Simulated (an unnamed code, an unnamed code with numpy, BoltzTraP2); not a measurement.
**Strain and the band edges of ZnS (Wurtzite-2H)**

Aim: how do the band edges of ZnS (Wurtzite-2H) move and split under small strains? The cell was relaxed beforehand at this level; its volume lies 5.2 % under that of the starting entry.

Method: DFT LDA, scalar-relativistic, plane waves, PAW, in the unnamed code.

Report form: the programs' logs are mostly left out.

The database entry behind the starting cell differs from later determinations by our own check (about 0.4 % short), so it need not match the best structure at ambient conditions.

**1. The starting structure**

Symmetry: P6_3mc, No. 186, hexagonal system. The conventional cell has a = 3.738 Å, b = 3.738 Å, c = 6.143 Å, α = 90.00°, β = 90.00°, γ = 120.00°. Nearest to Zn lie 4 S at 2.29 to 2.30 Å. Nearest to S lie 4 Zn at 2.29 to 2.30 Å. Farther neighbours and most contacts between anions are not listed.

Coordinates:

```cif
data_structure
_symmetry_space_group_name_H-M 'P 1'
_symmetry_Int_Tables_number 1
_cell_length_a 3.7382
_cell_length_b 3.7382
_cell_length_c 6.1430
_cell_angle_alpha 90.000
_cell_angle_beta 90.000
_cell_angle_gamma 120.000
_cell_volume 74.34
loop_
_atom_site_label
_atom_site_type_symbol
_atom_site_fract_x
_atom_site_fract_y
_atom_site_fract_z
_atom_site_occupancy
Zn1 Zn 0.33333 0.66667 0.00559 1
Zn2 Zn 0.66667 0.33333 0.50559 1
S3 S 0.33333 0.66667 0.37941 1
S4 S 0.66667 0.33333 0.87941 1
```

**2. Tighter thresholds**

The runs that follow take small differences, which need a base closer to rest than an ordinary relaxation gives.

Input file input.yaml:

```yaml
crystal:
  lattice:
    - [3.7382399575, 0.0, 0.0]
    - [-1.8691199787, 3.2374107686, 0.0]
    - [0.0, 0.0, 6.1429774421]
  atoms:
    - { symbol: Zn, position: [0.3333333333, 0.6666666667, 0.0055909363] }
    - { symbol: Zn, position: [0.6666666667, 0.3333333333, 0.5055909363] }
    - { symbol: S, position: [0.3333333333, 0.6666666667, 0.3794090637] }
    - { symbol: S, position: [0.6666666667, 0.3333333333, 0.8794090637] }
kpoints:
  mp_grid: { grid: [9, 9, 6] }
hamiltonian:
  xc: lda
scf:
  occupations: { method: fixed }
output:
  forces: true
  stress: true
  eigenvalues: true
relax:
  adjacent_minimum: "off"
  f_tol: 0.001
  max_steps: 60
  cell: { stress_tol: 0.01 }
```

On the command line:

```sh
dft run input.yaml --threads 2 --pin off --max-ram 5120MiB --backend cpu --events-out ev --progress --plain --runs-dir out
```

Run time: 6.5 s. Hardware: 2 threads of Intel Xeon at 2.60GHz (Ice Lake), shared host; peak memory 0.41 GiB; 13 s of CPU time.

Little changed from the start: no atom moved by 0.005 Å and no cell edge by 0.1 %.

This step gave:

```
free energy                         : -8234.8659 eV
pressure                            : -0.002019 GPa
energy per atom                     : -2058.7165 eV
volume per atom                     : 18.59 Å³
VBM k                               : 0, 0, 0
CBM k                               : 0, 0, 0
gap on the ground-state mesh        : 2.192 eV
direct gap on the ground-state mesh : 2.192 eV
```

**3. Curvature at the band edges**

The curvature is taken from levels at small steps around each extremum, in 13 directions and at two step lengths.

input.yaml, the sections that differ from step 2:

```yaml
scf:
  occupations: { method: gaussian, width: 0.01 }
  n_extra_bands: 10
output:
  eigenvalues: true
  eigenstates:
    kpoints:
      - [0.0, 0.0, 0.0]
      - [0.004759675, -0.002379837, 0.0]
      - [0.0, 0.004121999, 0.0]
      - [0.0, 0.0, 0.007821482]
      - [0.003365598, 0.001231895, 0.0]
      - [0.003365598, -0.004597493, 0.0]
      - [0.003365598, -0.001682799, 0.005530623]
      - [0.003365598, -0.001682799, -0.005530623]
      [... 151 more points cut here ...]
checkpoint:
  read: start.run
  write: ck
  compress: false
  write_wavefunctions: false
  write_every: 100000
# crystal, kpoints, hamiltonian: as in step 2
# relax: removed
```

It took 10 s on 2 threads; peak memory 0.47 GiB.

This step gave:

- gap: 2.192 eV
- least direct gap at the extrema: 2.192 eV

Principal masses from central differences at 0.008 and 0.03 1/Å; none where several bands meet, where no mass tensor could be fitted or where the gap at the point is too small for a parabola. Band extrema:

```csv
band,point,k1,k2,k3,valleys in the zone,degeneracy,E - E_VBM (eV),direct gap there (eV),m1 (m_e),m2 (m_e),m3 (m_e),DOS mass of one valley (m_e),conductivity mass (m_e),non-parabolicity (1/eV)
conduction,Γ,0,0,0,1,1,2.192,2.192,0.155,0.18,0.18,0.171,0.171,-
conduction,"(0,-0.5,0.36)",0,-0.5,0.3614,6,1,3.1,4.568,0.291,0.301,1.97,0.556,0.413,-
valence,Γ,0,0,0,1,2,0,2.192,-,-,-,-,-,-
```

The refined gap is 2.192 eV, within a few meV of the value on the ground-state mesh.

**4. Strained cell: uniform, +0.5 %**

Uniform scaling of the cell gives the volume potentials and the stiffness against it.

The cell differs from the one that the last finished run ended in (a 3.738 → 3.757 Å, b 3.738 → 3.757 Å, c 6.143 → 6.174 Å).

Input file input.yaml:

```yaml
crystal:
  lattice:
    - [3.7569311573, 0.0, 0.0]
    - [-1.8784655786, 3.2535978225, 0.0]
    - [0.0, 0.0, 6.1736923293]
  atoms:
    - { symbol: Zn, position: [0.3333333333, 0.6666666667, 0.0055909363] }
    - { symbol: Zn, position: [0.6666666667, 0.3333333333, 0.5055909363] }
    - { symbol: S, position: [0.3333333333, 0.6666666667, 0.3794090637] }
    - { symbol: S, position: [0.6666666667, 0.3333333333, 0.8794090637] }
kpoints:
  mp_grid: { grid: [6, 6, 4] }
hamiltonian:
  xc: lda
scf:
  occupations: { method: gaussian, width: 0.01 }
  n_extra_bands: 8
output:
  forces: true
  stress: true
  eigenvalues: true
  eigenstates: { kpoints: [[0.0, 0.0, 0.0], [0.0, 0.0, 0.0]] }
  write_potential: true
  volumetric_format: npy
relax:
  adjacent_minimum: "off"
  f_tol: 0.002
  max_steps: 30
```

Run time: 3.1 s. Hardware: 2 threads; peak memory 0.39 GiB.

No atom moved by 0.005 Å in the relaxation.

From the run's Fermi level; bands 1 to 18 are filled. Levels at the listed points:

```csv
k1,k2,k3,band 16 (eV),band 17 (eV),band 18 (eV),band 19 (eV),band 20 (eV),band 21 (eV)
0,0,0,-1.162,-1.061,-1.061,1.061,1.906,5.043
0,0,0,-1.162,-1.061,-1.061,1.061,1.906,5.043
```

The pressure is -1.23 GPa.

**5. Strained cell: uniform, -0.5 %**

The opposite sign, so that central differences cancel the even orders.

The cell differs from the one that the last finished run ended in (a 3.757 → 3.720 Å, b 3.757 → 3.720 Å, c 6.174 → 6.112 Å).

Changes to input.yaml since step 4:

```diff
@@ -2,5 +2,5 @@
   lattice:
-    - [3.7569311573, 0.0, 0.0]
-    - [-1.8784655786, 3.2535978225, 0.0]
-    - [0.0, 0.0, 6.1736923293]
+    - [3.7195487577, 0.0, 0.0]
+    - [-1.8597743788, 3.2212237148, 0.0]
+    - [0.0, 0.0, 6.1122625549]
   atoms:
```

Elapsed: 4.2 s, on 2 threads; peak memory 0.38 GiB; 8 s of CPU time.

Hardly anything moved in the relaxation; the energy changed by under 0.2 meV an atom.

From the run's Fermi level; bands 1 to 18 are filled. Levels at the listed points:

```csv
k1,k2,k3,band 16 (eV),band 17 (eV),band 18 (eV),band 19 (eV),band 20 (eV),band 21 (eV)
0,0,0,-1.238,-1.13,-1.13,1.13,1.888,4.945
0,0,0,-1.238,-1.13,-1.13,1.13,1.888,4.945
```

The pressure is 1.35 GPa.

**6. Strained cell: along x, +0.5 %**

A stretch along x gives the potentials and stresses for that axis.

The cell differs from the one that the last finished run ended in (a 3.720 → 3.757 Å, b 3.720 → 3.743 Å, c 6.112 → 6.143 Å).

Changes to input.yaml since step 5:

```diff
@@ -2,5 +2,5 @@
   lattice:
-    - [3.7195487577, 0.0, 0.0]
-    - [-1.8597743788, 3.2212237148, 0.0]
-    - [0.0, 0.0, 6.1122625549]
+    - [3.7569311573, 0.0, 0.0]
+    - [-1.8784655786, 3.2374107686, 0.0]
+    - [0.0, 0.0, 6.1429774421]
   atoms:
```

It took 8.1 s on 2 threads; peak memory 0.42 GiB; 16 s of CPU time.

Hardly anything moved in the relaxation; the energy changed by under 0.2 meV an atom.

From the run's Fermi level; bands 1 to 18 are filled. Levels at the listed points:

```csv
k1,k2,k3,band 16 (eV),band 17 (eV),band 18 (eV),band 19 (eV),band 20 (eV),band 21 (eV)
0,0,0,-1.183,-1.104,-1.082,1.082,1.871,4.968
0,0,0,-1.183,-1.104,-1.082,1.082,1.871,4.968
```

**7. Strained cell: along x, -0.5 %**

The same strain reversed: the difference of the two runs gives the linear term.

The cell differs from the one that the last finished run ended in (a 3.757 → 3.720 Å, b 3.743 → 3.734 Å, γ 120.1 → 119.9°).

Changes to input.yaml since step 6:

```diff
@@ -2,4 +2,4 @@
   lattice:
-    - [3.7569311573, 0.0, 0.0]
-    - [-1.8784655786, 3.2374107686, 0.0]
+    - [3.7195487577, 0.0, 0.0]
+    - [-1.8597743788, 3.2374107686, 0.0]
     - [0.0, 0.0, 6.1429774421]
```

Elapsed: 9.1 s, on 2 threads; peak memory 0.41 GiB; 18 s of CPU time.

Hardly anything moved in the relaxation; the energy changed by under 0.2 meV an atom.

From the run's Fermi level; bands 1 to 18 are filled. Levels at the listed points:

```csv
k1,k2,k3,band 16 (eV),band 17 (eV),band 18 (eV),band 19 (eV),band 20 (eV),band 21 (eV)
0,0,0,-1.227,-1.12,-1.097,1.097,1.912,4.96
0,0,0,-1.227,-1.12,-1.097,1.097,1.912,4.96
```

**8. Strained cell: along z, +0.5 %**

A stretch along z gives the potentials and stresses for that axis.

The cell differs from the one that the last finished run ended in (a 3.720 → 3.738 Å, c 6.143 → 6.174 Å; other edges change by under 0.2 %).

Changes to input.yaml since step 7:

```diff
@@ -2,5 +2,5 @@
   lattice:
-    - [3.7195487577, 0.0, 0.0]
-    - [-1.8597743788, 3.2374107686, 0.0]
-    - [0.0, 0.0, 6.1429774421]
+    - [3.7382399575, 0.0, 0.0]
+    - [-1.8691199787, 3.2374107686, 0.0]
+    - [0.0, 0.0, 6.1736923293]
   atoms:
```

Wall time 4.2 s (2 threads); peak memory 0.39 GiB.

From the run's Fermi level; bands 1 to 18 are filled. Levels at the listed points:

```csv
k1,k2,k3,band 16 (eV),band 17 (eV),band 18 (eV),band 19 (eV),band 20 (eV),band 21 (eV)
0,0,0,-1.205,-1.075,-1.075,1.075,1.947,5.036
0,0,0,-1.205,-1.075,-1.075,1.075,1.947,5.036
```

**9. Strained cell: along z, -0.5 %**

The cell differs from the one that the last finished run ended in (c 6.174 → 6.112 Å).

Changes to input.yaml since step 8:

```diff
@@ -4,3 +4,3 @@
     - [-1.8691199787, 3.2374107686, 0.0]
-    - [0.0, 0.0, 6.1736923293]
+    - [0.0, 0.0, 6.1122625549]
   atoms:
```

It took 4.6 s on 2 threads; peak memory 0.39 GiB; 8.8 s of CPU time.

From the run's Fermi level; bands 1 to 18 are filled. Levels at the listed points:

```csv
k1,k2,k3,band 16 (eV),band 17 (eV),band 18 (eV),band 19 (eV),band 20 (eV),band 21 (eV)
0,0,0,-1.193,-1.115,-1.115,1.115,1.847,4.954
0,0,0,-1.193,-1.115,-1.115,1.115,1.847,4.954
```

**10. Deformation potentials**

Levels of different cells share no zero. Differences between bands need none; single edges are taken against the potential at the nuclei.

This step: DFT LDA, scalar-relativistic, plane waves, PAW (unnamed code with numpy post-processing).

Numbers from this step:

* modulus for uniform scaling (Voigt): 86.2 GPa
* conduction volume potential: -8.059 eV, from the electrostatic potential at the nuclei
* valence volume potential: -3.42 eV, from the electrostatic potential at the nuclei
* longitudinal constants: 137.4, 137.4, 164.4 GPa, along x, y and z of the run's Cartesian frame, ions relaxed
* effective acoustic potentials: 8.45, 3.65 eV, electrons and holes, as the scattering model takes them: the volume part, with a shear part where a uniaxial potential or b and d were obtained; below cubic symmetry the r.m.s. over the strain directions that were run, each counted once
* bulk modulus: 86.1 GPa
* volume deformation potential of the gap: -4.638 eV, dE_gap/dlnV
* pressure coefficient of the gap: 52.6 meV/GPa

Central differences at +-0.005; hydro per unit volume strain; mean over a degenerate set; potential at the nuclei: smooth potential under a Gaussian of 0.2 Å, mean over atoms; neither reference gives absolute potentials. Deformation, by row:

```csv
strain,band,point,kx (Å⁻¹),ky (Å⁻¹),kz (Å⁻¹),"dE/d(strain), from the electrostatic potential at the nuclei (eV)",the same from the deepest semicore band (eV),lowest branch less the mean (eV),highest branch less the mean (eV)
hydro,conduction,Γ,0,0,0,-8.059,-,-,-
hydro,valence,Γ,0,0,0,-3.42,-,0,0
xx,conduction,Γ,0,0,0,-7.396,-,-,-
xx,valence,Γ,0,0,0,-4.378,-,-2.287,2.287
zz,conduction,Γ,0,0,0,-9.384,-,-,-
zz,valence,Γ,0,0,0,-1.509,-,0,0
```

One per cent more volume, by uniform scaling, moves the gap of 2.19 eV by -46 meV.

**11. Results**

- modulus for uniform scaling (Voigt): 86.2 GPa
- conduction volume potential: -8.059 eV, from the electrostatic potential at the nuclei
- valence volume potential: -3.42 eV, from the electrostatic potential at the nuclei
- longitudinal constants: 137.4, 137.4, 164.4 GPa, along x, y and z of the run's Cartesian frame, ions relaxed
- effective acoustic potentials: 8.45, 3.65 eV, electrons and holes, as the scattering model takes them: the volume part, with a shear part where a uniaxial potential or b and d were obtained; below cubic symmetry the r.m.s. over the strain directions that were run, each counted once
- bulk modulus: 86.1 GPa
- volume deformation potential of the gap: -4.638 eV, dE_gap/dlnV
- pressure coefficient of the gap: 52.6 meV/GPa

In words: The gap changes by -4.64 eV per unit of uniform volume strain, and by 53 meV per GPa of hydrostatic pressure. Uniform shrinking of the cell opens the gap. Differences between bands need no reference. Shifts of a single edge depend on the reference, and the one used here is not absolute.

[Launcher and loader lines and one remark on files are left out of these logs.]

[Logs are printed without paths, hosts, clocks, repeated set-up lines and the standing remarks that a program may print on its own settings, such as how far it seeks lower states.]

[Hosts, paths, dates, database ids (printed as entryN), source tags and the programs' standing remarks are cut or masked in the printed files.]
